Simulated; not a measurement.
# WSO (model structure): what the settings do to the optical spectrum, part 2 of 2

Settings are changed, step by step, from a base run on WSO (model structure). The cell was made here by substitution or stacking, whether or not such a phase is known.

DFT, PBE, plane-wave PAW, default files, scalar-relativistic, independent-particle optical response without local fields.

So far. Step 4 (Sum at the mesh points, 18×18×1): The static polarisability stays at 5.45 Å and the least direct gap stays at 2.33 eV, in 64 % of the base run's time. Step 5 (Functional PBEsol): The static polarisability goes from 5.45 to 5.51 Å, the least direct gap goes from 2.33 to 2.31 eV, the onset goes from 2.33 to 2.31 eV and the strongest peak goes from 4.95 to 4.94 eV, at about the same cost.

## (7) Spin-orbit coupling (continued)

Level of this step: DFT, PBE, plane-wave PAW, default files, with spin-orbit coupling, independent-particle optical response without local fields.

The absorbance of the free sheet has structure finer than the step of the table below, so its rows give means over 0.25 eV, whole bins alone (the curve runs from 0 to 10 eV). Peaks (eV: height): base run 3.300: 16.1, 4.200: 18.1, 4.950: 27.9, 8.550: 17.6; spin-orbit coupling 3.050: 14.4, 4.400: 17.0, 5.050: 21.4, 7.650: 16.3, 8.650: 15.2.

The runs together. The absorbance of the free sheet by photon energy; means over each step:

| photon energy (eV) | base run (%) | spin-orbit coupling (%) |
| --- | --- | --- |
| 1.75 | 0 | 2.2e-5 |
| 2.00 | 0.00577 | 0.350 |
| 2.25 | 2.47 | 5.63 |
| 2.50 | 10.1 | 8.72 |
| 2.75 | 12.0 | 11.8 |
| 3.00 | 13.0 | 13.8 |
| 3.25 | 15.1 | 12.9 |
| 3.50 | 11.9 | 11.9 |
| 3.75 | 8.42 | 9.13 |
| 4.00 | 8.63 | 9.79 |
| 4.25 | 15.0 | 11.6 |
| 4.50 | 11.5 | 14.9 |
| 4.75 | 17.7 | 17.7 |
| 5.00 | 25.3 | 20.8 |
| 5.25 | 16.6 | 18.2 |
| 5.50 | 13.9 | 14.4 |
| 5.75 | 14.5 | 14.7 |
| 6.00 | 16.2 | 15.8 |
| 6.25 | 13.5 | 14.1 |
| 6.50 | 11.7 | 11.9 |
| 6.75 | 10.1 | 11.2 |
| 7.00 | 10.1 | 10.2 |
| 7.25 | 12.3 | 11.0 |
| 7.50 | 13.9 | 14.1 |
| 7.75 | 13.5 | 14.6 |
| 8.00 | 11.6 | 12.2 |
| 8.25 | 14.3 | 13.9 |
| 8.50 | 16.6 | 14.7 |
| 8.75 | 13.7 | 14.2 |
| 9.00 | 13.3 | 13.3 |
| 9.25 | 10.5 | 11.5 |
| 9.50 | 9.10 | 9.71 |
| 9.75 | 9.67 | 9.57 |

The static polarisability goes from 5.45 to 5.50 Å, the least direct gap goes from 2.33 to 2.18 eV, the onset goes from 2.33 to 2.18 eV and the strongest peak goes from 4.95 to 5.03 eV, at 5.4 times the base run's time.

## (8) Biaxial strain, x +2.0 %, y +2.0 %

Deforming the cell changes overlaps and with them gaps and oscillator strengths.

This step: DFT, PBE, plane-wave PAW, default files, scalar-relativistic, independent-particle optical response without local fields.

Contents of input.yaml:

```yaml
crystal:
  lattice:
    - [3.0652966842, -3.1e-09, 0.0]
    - [-1.5326483395, 2.6546248002, 0.0]
    - [0.0, 0.0, 29.4492763759]
  atoms:
    - { symbol: W, position: [0.6666666667, 0.3333333333, 0.3299165863] }
    - { symbol: S, position: [0.0, 0.0, 0.2744034976] }
    - { symbol: O, position: [0.0, 0.0, 0.3695030099] }
  periodic: [true, true, false]
kpoints:
  mp_grid: { grid: [10, 10, 1] }
scf:
  occupations: { method: fixed }
hamiltonian:
  xc: pbe
  pseudopotentials: { kind: paw }
output:
  optics:
    e_range: [0, 10]
    de: 0.05
    sigma: 0.1
    nscf_kmesh: { grid: [18, 18, 1] }
    bands: { spectra_wanted_up_to: 10 }
```

Run with:

```sh
dft run input.yaml --threads 4 --pin off --max-ram 8192MiB --backend cpu --events-out ev --progress --plain --runs-dir out
```

Numbers of over 12 decimals in the logs are rounded to 6 here.

The log of the run:

```text
[...]
Crystal: 3 atoms, lattice volume = 239.635 Å³
Basis set: ecut = 420 eV, 4659 PW (Γ)
Bands: 17, of which v1, the nominal top of the filled ones, is band 13 counted from 1 (12 counted from 0)
[...]
k-points: 14 of 100 (time reversal used)
[...]
SCF 1 converged in 14 iterations: F = -11855.623758 eV  dr2 = 1.10e-12
[...]
SCF converged after 14 iterations
Free energy (F): -11855.623758 eV
[...]
Fermi energy:    -5.555891 eV
[...]
(head of the table of spectra)
# eps_inf(xx yy zz) = 3.428087 3.428087 2.113065
# eps_inf_bands = all
# eps_inf_summed_bands(xx yy zz) = 3.392242 3.392242 2.064899
# eps_inf_completed(xx yy zz) = 3.428087 3.428087 2.113065
# k_sum = mesh_cells
# eps2_relative_error = 0.0007
# eps_inf_relative_error = 0.0040
# f_sum_n_eff(xx yy zz) = 17.248453 17.248453 16.419169 of n_electrons = 26.000000
# f_sum_n_eff_momentum_only(xx yy zz) = 16.797543 16.797543 16.140042
# n_bands = 35
# n_bands_set_by = photon_energy
# valid_up_to_ev = 14.464035
# evaluated_top_ev = 91.650000
# all_electron_strengths = true
# band_completion = completed
# lanczos_steps = 10
# wanted_up_to_ev = 10.000000
# change_inside_cells = 0.0007 (estimated)
```

It took 20 s on 4 threads of Intel Xeon Platinum 8488C (Sapphire Rapids), shared host; peak memory 1.1 GiB; 75 s of CPU time.

Numbers from this step:

```
static polarisability along x                         : 5.690 Å
onset (0.5 % absorbance, or the direct gap if higher) : 2.106 eV
strongest absorbance peak                             : 4.697 eV
peak absorbance                                       : 22.68 %
least direct gap on the mesh                          : 2.106 eV
bands summed                                          : 35
spectra valid up to                                   : 14.46 eV
program's estimate of the k-sum error in Im epsilon   : 0.07 %
electrons in the f-sum                                : 17.25
```

The atoms keep their fractional positions in the strained cell; they aren't relaxed.

The absorbance of the free sheet has structure finer than the step of the table below, so its rows give means over 0.25 eV, whole bins alone (the curve runs from 0 to 10 eV). Peaks (eV: height): base run 3.300: 16.1, 4.200: 18.1, 4.950: 27.9, 8.550: 17.6; biaxial strain, x +2.0 %, y +2.0 % 3.200: 15.2, 3.900: 18.1, 4.700: 22.7, 8.150: 16.3.

The runs together. Absorbance of the free sheet against photon energy; means over each step:

| photon energy (eV) | base run (%) | biaxial strain, x +2.0 %, y +2.0 % (%) |
| --- | --- | --- |
| 1.75 | 0 | 0.00128 |
| 2.00 | 0.00577 | 1.33 |
| 2.25 | 2.47 | 7.90 |
| 2.50 | 10.1 | 11.4 |
| 2.75 | 12.0 | 12.0 |
| 3.00 | 13.0 | 12.8 |
| 3.25 | 15.1 | 14.4 |
| 3.50 | 11.9 | 10.9 |
| 3.75 | 8.42 | 10.9 |
| 4.00 | 8.63 | 11.2 |
| 4.25 | 15.0 | 5.96 |
| 4.50 | 11.5 | 15.4 |
| 4.75 | 17.7 | 21.5 |
| 5.00 | 25.3 | 18.8 |
| 5.25 | 16.6 | 14.5 |
| 5.50 | 13.9 | 14.6 |
| 5.75 | 14.5 | 14.7 |
| 6.00 | 16.2 | 13.5 |
| 6.25 | 13.5 | 12.3 |
| 6.50 | 11.7 | 9.83 |
| 6.75 | 10.1 | 10.6 |
| 7.00 | 10.1 | 13.1 |
| 7.25 | 12.3 | 12.7 |
| 7.50 | 13.9 | 11.8 |
| 7.75 | 13.5 | 13.2 |
| 8.00 | 11.6 | 15.3 |
| 8.25 | 14.3 | 14.3 |
| 8.50 | 16.6 | 13.3 |
| 8.75 | 13.7 | 11.0 |
| 9.00 | 13.3 | 9.17 |
| 9.25 | 10.5 | 9.32 |
| 9.50 | 9.10 | 8.50 |
| 9.75 | 9.67 | 9.66 |

The static polarisability goes from 5.45 to 5.69 Å, the least direct gap goes from 2.33 to 2.11 eV, the onset goes from 2.33 to 2.11 eV and the strongest peak goes from 4.95 to 4.70 eV, at about the same cost.

## (9) Cost and result

Missteps, static runs and runs along another axis are left out of this table.

Times are for 4 threads of Intel Xeon Platinum 8488C (Sapphire Rapids), shared host. The runs compared:

| no. | run | static polarisability along x (Å) | least direct gap on the mesh (eV) | time | memory (GiB) |
| --- | --- | --- | --- | --- | --- |
| 1 | spectrum | 5.454 | 2.328 | 19 s | 1.0 |
| 2 | sum at the mesh points, 18×18×1 (k not converged) | 5.453 | 2.328 | 12 s | 0.71 |
| 3 | functional PBEsol | 5.508 | 2.307 | 19 s | 1.0 |
| 4 | spin-orbit coupling | 5.499 | 2.181 | 1.8 min | 2.0 |
| 5 | biaxial strain, x +2.0 %, y +2.0 % | 5.690 | 2.106 | 20 s | 1.1 |

## (10) Results

| Property | Result |
| --- | --- |
| static polarisability along x | 5.45 Å |
| onset (0.5 % absorbance, or the direct gap if higher) | 2.33 eV |
| strongest absorbance peak | 4.95 eV |
| peak absorbance | 27.9 % |

**Reading.** The static polarisability, missteps apart, moves most in “biaxial strain, x +2.0 %, y +2.0 %” (+4 %). It changes by under 1 % in “functional PBEsol”, “spin-orbit coupling” and “sum at the mesh points, 18×18×1”. Lines 0.1 eV wide carry a tail of absorption under the direct gap, past the threshold already at 2.20 eV. Across the runs of step 9 the static polarisability along x runs from 5.45 Å (sum at the mesh points, 18×18×1 (k not converged)) to 5.69 Å (biaxial strain, x +2.0 %, y +2.0 %), while the wall time spans a factor of 8.5. Excitons and phonon-assisted transitions are missing, and so are local fields; PBE gaps are as a rule too small, which pulls the onset down and the polarisability up. In the base run ε includes the program's bounded estimate of what the bands above those summed add. Spin-orbit coupling is left out of the base run although heavy atoms are present. In the base run the cell is 29.4 Å high, and the in-plane polarisability is (ε − 1) times that height over 4π; a run in another cell uses its own height.

[Logs are printed without paths, hosts, clocks, repeated set-up lines and the standing remarks that a program may print on its own settings, such as how far it seeks lower states.]

[Hosts, paths, dates, database ids (printed as entryN), source tags and the programs' standing remarks are cut or masked in the printed files.]
